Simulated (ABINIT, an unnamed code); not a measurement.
**Quasiparticle gap of K2LiGaF6 (Fm-3m) in ABINIT**

How does a plane-wave GW calculation on K2LiGaF6 (Fm-3m) run from the first input to the gap?

Calculated with ABINIT 10.8.3; PBEsol and many-body steps on it, plane waves.

**1. Set-up**

The structure is cubic, space group Fm-3m (No. 225). The conventional cell has a = 8.108 Å, b = 8.108 Å, c = 8.108 Å, α = 90.00°, β = 90.00°, γ = 90.00°. Nearest to K lie 12 F at 2.87 Å. Nearest to Li lie 6 F at 2.12 Å. Nearest to Ga lie 6 F at 1.93 Å. F has 1 Ga at 1.93 Å and 1 Li at 2.12 Å and 4 K at 2.87 Å nearest. Farther neighbours and most contacts between anions are not listed.

The cell and positions are those that the Materials Project relaxed with its own functionals (PBE, PBE+U or r2SCAN), kept fixed.

**2. Ground state**

This step: ABINIT 10.8.3; DFT, PBEsol, plane waves, norm-conserving pseudopotentials.

The ground-state density comes first.

File run.abi:

```
acell 3*1.0 Angstrom
rprim 
  -0.000000000000 4.054210000000 4.054210000000
  4.054210000000 -0.000000000000 4.054210000000
  4.054210000000 4.054210000000 -0.000000000000
ntypat 4
znucl 19 3 31 9
natom 10
typat 1 1 2 3 4 4 4 4 4 4
xred 
  0.750000000000 0.750000000000 0.750000000000
  0.250000000000 0.250000000000 0.250000000000
  0.500000000000 0.500000000000 0.500000000000
  0.000000000000 0.000000000000 0.000000000000
  0.761506000000 0.238494000000 0.238494000000
  0.238494000000 0.238494000000 0.761506000000
  0.238494000000 0.761506000000 0.761506000000
  0.238494000000 0.761506000000 0.238494000000
  0.761506000000 0.238494000000 0.761506000000
  0.761506000000 0.761506000000 0.238494000000
pp_dirpath "pseudos"
pseudos "K.upf, Li.upf, Ga.upf, F.upf"
ecut 45
ngkpt 4 4 4
nshiftk 1
shiftk 0 0 0
kptopt 1
chksymbreak 0
nband 51
occopt 1
tolvrs 1e-10
nstep 60
prtwf 0
optforces 0
optstress 0
indata_prefix "in"
outdata_prefix "out"
tmpdata_prefix "tmp"
```

Run with:

```sh
$ OMP_NUM_THREADS=1 mpirun -n 4 abinit run.abi > log
```

Numbers of over 12 decimals in the logs are rounded to 6 here.

What it wrote:

```text
.Version 10.8.3 of ABINIT. v10.8.2 released Aug 2026.

 Symmetries : space group Fm -3 m (#225); Bravais cF (face-center cubic)
================================================================================
 Values of the parameters that define the memory need of the present run
     intxc =       0    ionmov =       0      iscf =       7    lmnmax =       6
     lnmax =       6     mgfft =      72  mpssoang =       3    mqgrid =    3001
     natom =      10  nloc_mem =       1    nspden =       1   nspinor =       1
    nsppol =       1      nsym =      48    n1xccc =    2501    ntypat =       4
    occopt =       1   xclevel =       2
-    mband =          51        mffmem =           1         mkmem =           2
       mpw =       12972          nfft =      373248          nkpt =           8
================================================================================
  Rough estimation (10% accuracy) of disk space for files :
================================================================================

--------------------------------------------------------------------------------
------------- Echo of variables that govern the present computation ------------
--------------------------------------------------------------------------------
 -outvars: echo values of preprocessed input variables --------
            acell      1.8897261259E+00  1.8897261259E+00  1.8897261259E+00 Bohr

      chksymbreak           0
             ecut      4.50000000E+01 Hartree
-          fftalg         312

              ixc     -116133
              kpt      0.00000000E+00  0.00000000E+00  0.00000000E+00
                       2.50000000E-01  0.00000000E+00  0.00000000E+00
                       5.00000000E-01  0.00000000E+00  0.00000000E+00
                       2.50000000E-01  2.50000000E-01  0.00000000E+00
                       5.00000000E-01  2.50000000E-01  0.00000000E+00
                      -2.50000000E-01  2.50000000E-01  0.00000000E+00
                       5.00000000E-01  5.00000000E-01  0.00000000E+00
                      -2.50000000E-01  5.00000000E-01  2.50000000E-01
         kptrlatt        4    0    0      0    4    0      0    0    4
          kptrlen      4.33391208E+01
P           mkmem           2
            natom          10
            nband          51
            ngfft          72      72      72
             nkpt           8
            nstep          60
             nsym          48
           ntypat           4
              occ      2.000000  2.000000  2.000000  2.000000  2.000000  2.000000
                       2.000000  2.000000  2.000000  2.000000  2.000000  2.000000
                       2.000000  2.000000  2.000000  2.000000  2.000000  2.000000
                       2.000000  2.000000  2.000000  2.000000  2.000000  2.000000
                       2.000000  2.000000  2.000000  2.000000  2.000000  2.000000
                       2.000000  2.000000  2.000000  2.000000  2.000000  2.000000
                       2.000000  2.000000  2.000000  2.000000  2.000000  2.000000
                       0.000000  0.000000  0.000000  0.000000  0.000000  0.000000
                       0.000000  0.000000  0.000000
        optforces           0
        optstress           0
            prtwf           0
            rprim     -0.0000000000E+00  4.0542100000E+00  4.0542100000E+00
                       4.0542100000E+00 -0.0000000000E+00  4.0542100000E+00
                       4.0542100000E+00  4.0542100000E+00 -0.0000000000E+00
          spgroup         225

           tolvrs      1.00000000E-10

             xred      7.5000000000E-01  7.5000000000E-01  7.5000000000E-01
[...]
znucl       19.00000    3.00000   31.00000    9.00000

================================================================================

 chkinp: Checking input parameters for consistency.

================================================================================
== DATASET  1 ==================================================================
-   mpi_nproc: 4, omp_nthreads: 1 (-1 if OMP is not activated)

--- !DatasetInfo
iteration_state: {dtset: 1, }
dimensions: {natom: 10, nkpt: 8, mband: 51, nsppol: 1, nspinor: 1, nspden: 1, mpw: 12972, }
cutoff_energies: {ecut:  45.0, pawecutdg:  -1.0, }
electrons: {nelect:   8.40000000E+01, charge:   0.00000000E+00, occopt:   1.00000000E+00, tsmear:   1.00000000E-02, }

 Real(R)+Recip(G) space primitive vectors, cartesian coordinates (Bohr,Bohr^-1):
 R(1)=  0.0000000  7.6613466  7.6613466  G(1)= -0.0652627  0.0652627  0.0652627
 R(2)=  7.6613466  0.0000000  7.6613466  G(2)=  0.0652627 -0.0652627  0.0652627
 R(3)=  7.6613466  7.6613466  0.0000000  G(3)=  0.0652627  0.0652627 -0.0652627
 Unit cell volume ucvol=  8.9938434E+02 bohr^3
 Angles (23,13,12)=  6.00000000E+01  6.00000000E+01  6.00000000E+01 degrees

 getcut: wavevector=  0.0000  0.0000  0.0000  ngfft=  72  72  72
         ecut(hartree)=     45.000   => boxcut(ratio)=   2.20060

 getcut : COMMENT -
  Note that boxcut > 2.2 ; recall that boxcut=Gcut(box)/Gcut(sphere) = 2
  is sufficient for exact treatment of convolution.
  Such a large boxcut is a waste : you could raise ecut
  e.g. ecut=   54.479679 Hartrees makes boxcut=2

--- Pseudopotential description ------------------------------------------------
- K Generated using ONCVPSP code by D. R. Hamann
[...]
--- l  ekb(1:nproj) -->
[...]
2   -2.394754
 pspatm: atomic psp has been read  and splines computed

   5.84890205E+03                                ecore*ucvol(ha*bohr**3)
--------------------------------------------------------------------------------

_setup2: Arith. and geom. avg. npw (full set) are   12959.703   12959.688

================================================================================

--- !BeginCycle
iteration_state: {dtset: 1, }
solver: {iscf: 7, nstep: 60, nline: 4, wfoptalg: 0, }
tolerances: {tolvrs: 1.00E-10, }

     iter   Etot(hartree)      deltaE(h)  residm     vres2
 ETOT  1  -456.83713274915    -4.568E+02 4.841E-01 2.936E+04
 ETOT  2  -459.23900630303    -2.402E+00 4.474E-02 4.119E+04
 ETOT  3  -462.73465306020    -3.496E+00 4.850E-02 4.900E+03
 ETOT  4  -462.89000752398    -1.554E-01 1.749E-02 3.193E+03
 ETOT  5  -463.01456524518    -1.246E-01 9.372E-03 1.195E+03
 ETOT  6  -463.07804797705    -6.348E-02 5.501E-03 2.196E+02
 ETOT  7  -463.08817443787    -1.013E-02 1.354E-02 3.506E+01
 ETOT  8  -463.09059519374    -2.421E-03 1.617E-03 1.143E-01
 ETOT  9  -463.09061071957    -1.553E-05 1.652E-03 2.852E-02
 ETOT 10  -463.09061448943    -3.770E-06 6.593E-04 1.610E-04
 ETOT 11  -463.09061450897    -1.954E-08 6.339E-04 1.000E-05
 ETOT 12  -463.09061450924    -2.783E-10 3.263E-04 8.120E-07
 ETOT 13  -463.09061450928    -3.246E-11 5.607E-04 1.120E-07
 ETOT 14  -463.09061450930    -2.672E-11 1.632E-04 9.888E-09
 ETOT 15  -463.09061450932    -1.182E-11 3.105E-04 7.275E-11

 At SCF step   15       vres2   =  7.27E-11 < tolvrs=  1.00E-10 =>converged.

--- !ResultsGS
iteration_state: {dtset: 1, }
comment   : Summary of ground state results
lattice_vectors:
- [ -0.0000000,   7.6613466,   7.6613466, ]
- [  7.6613466,  -0.0000000,   7.6613466, ]
- [  7.6613466,   7.6613466,  -0.0000000, ]
lattice_lengths: [  10.83478,   10.83478,   10.83478, ]
lattice_angles: [ 60.000,  60.000,  60.000, ] # degrees, (23, 13, 12)
lattice_volume:   8.9938434E+02
convergence: {deltae: -1.182E-11, res2:  7.275E-11, residm:  3.105E-04, diffor:  0.000E+00, }
etotal    :  -4.63090615E+02
entropy   :   0.00000000E+00
fermie    :   2.82227159E-03
cartesian_stress_tensor: null
pressure_GPa: null
xred      :
- [  7.5000E-01,   7.5000E-01,   7.5000E-01,  K]
- [  2.5000E-01,   2.5000E-01,   2.5000E-01,  K]
- [  5.0000E-01,   5.0000E-01,   5.0000E-01, Li]
- [  0.0000E+00,   0.0000E+00,   0.0000E+00, Ga]
- [  7.6151E-01,   2.3849E-01,   2.3849E-01,  F]
- [  2.3849E-01,   2.3849E-01,   7.6151E-01,  F]
- [  2.3849E-01,   7.6151E-01,   7.6151E-01,  F]
- [  2.3849E-01,   7.6151E-01,   2.3849E-01,  F]
- [  7.6151E-01,   2.3849E-01,   7.6151E-01,  F]
- [  7.6151E-01,   7.6151E-01,   2.3849E-01,  F]
cartesian_forces: null
force_length_stats: {min: null, max: null, mean: null, }

 Integrated electronic density in atomic spheres:
 ------------------------------------------------
 Atom  Sphere_radius  Integrated_density
[...]
================================================================================

 ----iterations are completed or convergence reached----

 Mean square residual over all n,k,spin=   26.866E-07; max=  31.055E-05
 reduced coordinates (array xred) for   10 atoms
[...]
0.238494000000      0.761506000000      0.761506000000
       0.238494000000      0.761506000000      0.238494000000
       0.761506000000      0.238494000000      0.761506000000
       0.761506000000      0.761506000000      0.238494000000
 rms dE/dt=  0.0000E+00; max dE/dt=  0.0000E+00; dE/dt below (all hartree)
    1       0.000000000000      0.000000000000      0.000000000000
    2       0.000000000000      0.000000000000      0.000000000000
    3       0.000000000000      0.000000000000      0.000000000000
    4       0.000000000000      0.000000000000      0.000000000000
    5       0.000000000000      0.000000000000      0.000000000000
    6       0.000000000000      0.000000000000      0.000000000000
    7       0.000000000000      0.000000000000      0.000000000000
    8       0.000000000000      0.000000000000      0.000000000000
    9       0.000000000000      0.000000000000      0.000000000000
   10       0.000000000000      0.000000000000      0.000000000000

 cartesian coordinates (angstrom) at end:
[...]
6      4.054210     4.054210     1.933810
    7      6.174610     4.054210     4.054210
    8      4.054210     1.933810     4.054210
    9      4.054210     6.174610     4.054210
   10      4.054210     4.054210     6.174610
 length scales=  1.889726125908  1.889726125908  1.889726125908 bohr
              =  1.000000000000  1.000000000000  1.000000000000 angstroms
 prteigrs : about to open file out_EIG
 Fermi (or HOMO) energy (hartree) =   0.00282   Average Vxc (hartree)=  -0.35908
 Eigenvalues (hartree) for nkpt=   8  k points:
 kpt#   1, nband= 51, wtk=  0.01563, kpt=  0.0000  0.0000  0.0000 (reduced coord)
  -5.13848   -3.33163   -3.33163   -3.33163   -1.49921   -0.93075   -0.92890   -0.73629
  -0.71577   -0.71577   -0.71577   -0.71119   -0.71119   -0.41090   -0.41090   -0.41090
  -0.40734   -0.40734   -0.33152   -0.33152   -0.33152   -0.32633   -0.32633   -0.32633
  -0.17955   -0.10080   -0.10080   -0.10080   -0.05204   -0.05204   -0.05204   -0.01922
  -0.01922   -0.01922   -0.01840   -0.01840   -0.01184   -0.01184   -0.01184    0.00282
   0.00282    0.00282    0.22390    0.36560    0.36560    0.36560    0.37527    0.37527
   0.37703    0.45861    0.45861
 prteigrs : prtvol=0 or 1, do not print more k-points.

--- !EnergyTerms
iteration_state     : {dtset: 1, }
comment             : Components of total free energy in Hartree
kinetic             :  2.43767302092558E+02
hartree             :  1.93510693335906E+02
xc                  : -7.24656204140704E+01
Ewald energy        : -2.28148226968606E+02
psp_core            :  6.50322872783312E+00
local_psp           : -5.35445517059632E+02
non_local_psp       : -7.08124742233041E+01
total_energy        : -4.63090614509316E+02
total_energy_eV     : -1.26013375783017E+04
band_energy         : -5.52728271535568E+01

== END DATASET(S) ==============================================================
================================================================================

 -outvars: echo values of variables after computation  --------
           etotal     -4.6309061451E+02
            nband          51
             nkpt           8
          spgroup         225
 [... the other variables as echoed above ...]

 Calculation completed.
```

Wall time 1.9 min (4 MPI ranks of Intel Xeon Platinum 8375C at 2.90GHz (Ice Lake), shared host); peak memory 0.71 GiB.

Numbers from this step:

```
total energy               : -12601.3376 eV
gap                        : 6.016 eV
k of the valence top       : 0, 0, 0
k of the conduction bottom : 0, 0, 0
least direct gap           : 6.016 eV
```

The gap is direct, at Γ.

(Continued in part 2 of 3.)

[Paths, hosts, dates, memory and timing lines, banners, echoed tables and standing remarks are left out of the program output.]

[Logs are printed without paths, hosts, clocks, repeated set-up lines and the standing remarks that a program may print on its own settings, such as how far it seeks lower states.]

[Runs of the session that timed out or met a known fault of the program may be left out.]

[Hosts, paths, dates, database ids (printed as entryN), source tags and the programs' standing remarks are cut or masked in the printed files.]

[G0W0 gaps are taken among the corrected bands and points alone; a level outside them can change the order at an edge.]

[Where the unnamed code stands beside ABINIT at settings called matched, ABINIT's density can come from a denser mesh and the files from another edition; pairs whose starting gaps differed by over 0.03 eV were left out, so agreement reads better than it is.]
